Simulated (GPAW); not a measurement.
# How B2W absorbs and reflects light

Aim: the dielectric function of B2W, and the optical constants that follow from it.

Calculated with GPAW 26.7.0; DFT, PBE, plane-wave PAW (GPAW data sets), scalar-relativistic, RPA, optical limit.

Most raw output is cut from this account.

### Step 1. The structure

Symmetry: P6/mmm, No. 191, hexagonal system. The conventional cell has a = 3.020 Å, b = 3.020 Å, c = 3.050 Å, α = 90.00°, β = 90.00°, γ = 120.00°. Nearest to W lie 12 B at 2.32 Å. B has 3 B at 1.74 Å and 6 W at 2.32 Å nearest. Farther neighbours are not listed.

### Step 2. Ground state

First the ground state: is it a metal or has it a gap?

This step: DFT, PBE, plane-wave PAW (GPAW data sets), scalar-relativistic, ground state (GPAW 26.7.0).

gs.py reads:

```python
from ase import Atoms
from ase.dft.bandgap import bandgap
from gpaw import GPAW, PW, FermiDirac

atoms = Atoms(['W', 'B', 'B'],
              cell=[[3.019999999983, 0.000000000000, 0.000000000000],
                    [-1.509999999992, 2.615396719414, 0.000000000000],
                    [0.000000000000, 0.000000000000, 3.050000000000]],
              scaled_positions=[[0.000000000000, 0.000000000000, 0.000000000000],
                                [0.666666666667, 0.333333333333, 0.500000000000],
                                [0.333333333333, 0.666666666667, 0.500000000000]],
              pbc=[True, True, True])
atoms.calc = GPAW(mode=PW(400), xc='PBE', kpts={'size': (9, 9, 7), 'gamma': True},
                  occupations=FermiDirac(0.05), maxiter=150, txt='gs.txt')
print('energy (eV)', atoms.get_potential_energy())
print('Fermi level (eV)', atoms.calc.get_fermi_level())
print('valence electrons', atoms.calc.get_number_of_electrons())
print('gap (eV)', bandgap(atoms.calc, output=None)[0])
print('direct gap (eV)', bandgap(atoms.calc, direct=True, output=None)[0])
atoms.calc.write('gs.gpw')
```

The run is started by

```
$ OMP_NUM_THREADS=1 python gs.py
```

Run time: 6.1 s. Hardware: 1 thread of Intel Xeon Platinum 8488C (Sapphire Rapids), shared host; peak memory 0.13 GiB.

This step gave:

```
energy       : -24.86 eV
Fermi energy : 17.24 eV
electrons    : 20
```

There are states at the Fermi level within the smearing, so the occupations stay smeared and the carriers get a Drude term.

### Step 3. Bands for the response

The response needs many more empty bands than the density does.

This step: DFT, PBE, plane-wave PAW (GPAW data sets), scalar-relativistic, bands at fixed density (GPAW 26.7.0).

nscf.py reads:

```python
from ase.dft.bandgap import bandgap
from gpaw import GPAW, FermiDirac

calc = GPAW('gs.gpw').fixed_density(kpts={'size': (18, 18, 18), 'gamma': True}, nbands=31, convergence={'bands': 25},
                                    occupations=FermiDirac(0.05), txt='nscf.txt')
print('gap (eV)', bandgap(calc, output=None)[0])
print('direct gap (eV)', bandgap(calc, direct=True, output=None)[0])
print('top band over the Fermi level (eV)', min(calc.get_eigenvalues(kpt=k)[24] for k in range(len(calc.get_ibz_k_points()))) - calc.get_fermi_level())
calc.write('full.gpw', mode='all')
```

The run is started by

```
$ OMP_NUM_THREADS=1 python nscf.py
```

Run time: 46 s. Hardware: 1 thread; peak memory 0.26 GiB.

### Step 4. Dielectric function, RPA

Transitions between filled and empty bands, summed over the zone, give the optical response, so mesh, band count and broadening shape it.

The induced potential is part of this response.

This step: DFT, PBE, plane-wave PAW (GPAW data sets), scalar-relativistic, RPA, optical limit (GPAW 26.7.0).

df.py reads:

```python
from gpaw.response.df import DielectricFunction

df = DielectricFunction('full.gpw', frequencies={'type': 'nonlinear', 'domega0': 0.03, 'omega2': 8},
                        ecut=50,
                        eta=0.05,
                        nbands=25,
                        rate=0.05,
                        txt='df.txt')
for direction in ['x', 'z']:
    df.get_dielectric_function(xc='RPA', direction=direction, filename=f'df_{direction}.csv')
```

The run is started by

```
$ OMP_NUM_THREADS=1 python df.py
```

Elapsed: 14 s, on 1 thread; peak memory 0.24 GiB.

Some rows of df_x.csv (energy; Re and Im without local fields; Re and Im with them):

```text
0.000000, 24990.672151, -0.000000, 24989.125301, -0.000000
0.555532, -144.132860, 119.467447, -144.566363, 118.884519
1.143969, -37.782419, 38.004980, -37.879672, 37.994735
1.768324, -17.350561, 30.093930, -17.498284, 30.026122
2.431988, -15.475290, 19.432909, -15.571266, 19.174508
3.138794, -6.794456, 9.646345, -6.883076, 9.314343
3.893091, -5.100991, 4.697243, -5.128655, 4.677227
4.699832, -0.347503, 3.874325, -0.391480, 3.843728
5.564682, 3.646403, 3.006242, 3.620835, 3.001838
6.494155, 4.284695, 8.103381, 4.211753, 8.070334
7.495775, 4.124097, 9.464676, 4.063468, 9.414642
8.578281, 2.815979, 8.664432, 2.820177, 8.662161
9.751884, -0.333632, 8.478300, -0.358392, 8.465195
11.028587, -3.435475, 7.505374, -3.538189, 7.403154
12.422601, -3.334489, 4.595148, -3.342572, 4.554360
13.950874, -2.681323, 3.005970, -2.718125, 2.954960
15.633783, -2.207136, 2.064607, -2.211837, 2.040380
17.496047, -1.700919, 1.095083, -1.737696, 1.094200
19.567954, -0.848999, 0.824091, -0.911216, 0.833966
21.887015, -0.490455, 0.520768, -0.581572, 0.491952
24.500258, -0.220681, 0.409810, -0.269204, 0.372526
```

The Im ε has structure finer than the step of the table below, so its rows give means over 1 eV, whole bins alone (the curve runs from 0.305 to 24.8 eV). Peaks (eV: height): E ∥ x 0.7: 125; E ∥ z 1.4: 53.2, 1.8: 45.4, 2.2: 30.9.

Sum at mesh points, not converged in k. Im ε against photon energy; means over each step:

```tsv
photon energy (eV)	E ∥ x	E ∥ z
1	65.1	59.3
2	25.2	30.9
3	10.8	13.6
4	4.88	5.58
5	3.30	4.73
6	5.34	5.93
7	8.76	6.87
8	9.74	6.87
9	10.3	7.33
10	8.47	5.79
11	7.35	6.50
12	5.25	6.74
13	3.85	4.52
14	2.82	2.65
15	2.17	1.99
16	1.81	1.38
17	1.29	1.20
18	0.940	0.960
19	0.841	0.747
20	0.798	0.725
21	0.638	0.606
22	0.482	0.579
23	0.443	0.480
24	0.414	0.473
```

Values under 1 per cm are given as 1; sum at mesh points, not converged in k. Absorption coefficient against photon energy:

```tsv
photon energy (eV)	E ∥ x (1/cm)	E ∥ z (1/cm)
0.492	6.9e5	9.8e5
1.010	8.3e5	8.7e5
1.486	8.8e5	1.1e6
1.985	9.4e5	1.2e6
2.508	1.1e6	1.3e6
3.018	9.6e5	1.3e6
3.510	1.1e6	1.3e6
3.980	9.5e5	1.2e6
4.516	6.8e5	1.0e6
4.981	5.6e5	9.2e5
5.515	4.6e5	9.0e5
6.021	5.8e5	9.8e5
6.494	1.0e6	1.1e6
6.985	1.1e6	1.4e6
7.496	1.3e6	1.3e6
8.026	1.7e6	1.6e6
8.516	1.5e6	1.4e6
9.023	2.0e6	1.8e6
9.483	2.3e6	2.2e6
10.026	2.2e6	1.8e6
10.519	2.6e6	1.9e6
11.029	2.7e6	2.1e6
11.479	2.8e6	2.7e6
12.023	2.7e6	2.7e6
12.504	2.7e6	2.9e6
13.000	2.7e6	3.2e6
13.512	2.7e6	2.7e6
14.040	2.7e6	2.6e6
14.493	2.6e6	2.6e6
14.960	2.6e6	2.7e6
15.536	2.6e6	2.6e6
16.031	2.7e6	2.4e6
16.541	2.5e6	2.3e6
16.959	2.5e6	2.4e6
17.496	2.4e6	2.3e6
18.049	2.3e6	2.1e6
18.504	2.2e6	2.3e6
18.969	2.2e6	2.1e6
19.447	2.1e6	1.9e6
20.061	2.0e6	2.0e6
20.438	2.1e6	1.9e6
20.953	2.0e6	1.8e6
21.482	2.0e6	1.7e6
22.024	1.9e6	1.8e6
22.440	1.8e6	1.7e6
23.009	1.6e6	1.5e6
23.446	1.7e6	1.5e6
24.042	1.5e6	1.6e6
24.500	1.5e6	1.3e6
```

The Im ε, E ∥ x has structure finer than the step of the table below, so its rows give means over 1 eV, whole bins alone (the curve runs from 0.305 to 24.8 eV). Peaks (eV: height): without local fields 0.7: 125; with local fields 0.7: 125.

Sum at mesh points, not converged in k. Im ε, E ∥ x against photon energy; means over each step:

```tsv
photon energy (eV)	without local fields	with local fields
1	65.2	65.1
2	25.3	25.2
3	11.0	10.8
4	4.88	4.88
5	3.34	3.30
6	5.36	5.34
7	8.80	8.76
8	9.81	9.74
9	10.3	10.3
10	8.47	8.47
11	7.42	7.35
12	5.28	5.25
13	3.86	3.85
14	2.86	2.82
15	2.21	2.17
16	1.82	1.81
17	1.28	1.29
18	0.934	0.940
19	0.829	0.841
20	0.794	0.798
21	0.643	0.638
22	0.514	0.482
23	0.500	0.443
24	0.466	0.414
```

The reflectivity at normal incidence has structure finer than the step of the table below, so its rows give means over 1 eV, whole bins alone (the curve runs from 0.305 to 24.8 eV). Peaks (eV: height): E ∥ x 3.7: 68.1, 15.0: 57.6, 18.0: 60.9, 18.9: 61.0, 21.6: 55.0; E ∥ z 2.0: 82.7, 2.6: 82.4, 9.5: 47.6, 13.3: 65.9, 17.5: 60.6, 19.0: 60.5, 22.4: 46.7.

Sum at mesh points, not converged in k. The reflectivity at normal incidence by photon energy; means over each step:

```tsv
photon energy (eV)	E ∥ x (%)	E ∥ z (%)
1	84.5	88.4
2	73.2	77.2
3	67.0	76.3
4	55.1	68.3
5	21.4	40.8
6	25.3	30.6
7	33.9	33.8
8	38.5	34.7
9	42.2	37.2
10	43.8	37.2
11	48.9	35.8
12	53.1	46.2
13	53.9	59.3
14	53.9	56.4
15	53.9	58.6
16	55.4	59.4
17	56.7	55.0
18	56.9	52.6
19	53.5	54.8
20	48.6	47.8
21	50.4	44.0
22	51.7	42.4
23	43.1	36.3
24	40.3	32.1
```

Sum at mesh points, not converged in k. Loss function −Im 1/ε at q → 0 against energy loss; read off at these points:

```tsv
energy loss (eV)	E ∥ x	E ∥ z
1.0	0.00707	0.00616
2.0	0.0292	0.0153
3.0	0.0609	0.0306
4.0	0.114	0.0465
4.8	0.293	0.162
5.0	0.315	0.215
6.0	0.0776	0.153
7.0	0.0848	0.120
8.0	0.0925	0.117
9.0	0.0895	0.127
10.0	0.120	0.172
11.0	0.112	0.151
12.0	0.130	0.130
13.0	0.151	0.0981
14.0	0.179	0.169
15.0	0.192	0.172
16.0	0.195	0.225
17.0	0.259	0.285
18.0	0.289	0.391
19.0	0.383	0.377
20.0	0.516	0.592
21.0	0.641	0.888
22.0	0.830	0.889
23.0	1.43	1.65
24.0	1.64	1.60
24.3	1.60	2.02
```

From ε follow the optical constants at some laser and lamp lines:

```tsv
wavelength (nm)	n x	k x	R (%) x	1/α x	n z	k z	R (%) z	1/α z
1064	2.93	6.671	80.4	13 nm	3.21	7.646	83.1	11 nm
532	2.24	4.564	71.4	9.3 nm	2.61	5.670	76.9	7.5 nm
450	1.29	3.750	73.3	9.6 nm	1.68	4.747	77.4	7.5 nm
405	1.57	3.144	61.9	10 nm	1.52	4.094	73.7	7.9 nm
308	0.96	2.245	56.8	11 nm	0.66	2.897	76.4	8.5 nm
248	1.39	1.060	18.7	19 nm	1.08	1.741	41.2	11 nm
193	2.74	1.566	33.4	9.8 nm	1.91	1.752	33.8	8.8 nm
```

A polished face would reflect 74 % of daylight and look light grey (CIE x = 0.312, y = 0.326 under D65).

### Step 5. Summary of results

What this shows: At this level (PBE, RPA) B2W is a metal. The mesh is too coarse to trust the carriers' weight, the reflectivity or the colour to better than tens of per cent. A polished face would reflect 74 % of daylight and look light grey (CIE x = 0.312, y = 0.326 under D65). The carriers' damping of 0.05 eV is typed, not computed; it shapes the response at the lowest energies. Spin-orbit coupling is left out although heavy atoms are present. The curves end at 25 eV, about where the summed bands run out. In this version of GPAW the matrix elements of the optical limit are incomplete, which can lower ε − 1 by up to a tenth where first-row anions or d states rule, and shift it by more in d metals. GPAW's carrier term has the form −ωp²/(ω + i·rate)², which damps like twice the rate and fails at low energy, so the curves leave the lowest energies out. The sum runs over mesh points 0.13 Å⁻¹ apart with no interpolation, so peaks are partly noise of the mesh, and the Drude plasma energy, a sum over the Fermi surface, isn't converged.

[Machine, clock and banner lines and Python warnings are left out of the logs.]

[Logs are printed without paths, hosts, clocks, repeated set-up lines and the standing remarks that a program may print on its own settings, such as how far it seeks lower states.]

[Hosts, paths, dates, database ids (printed as entryN), source tags and the programs' standing remarks are cut or masked in the printed files.]
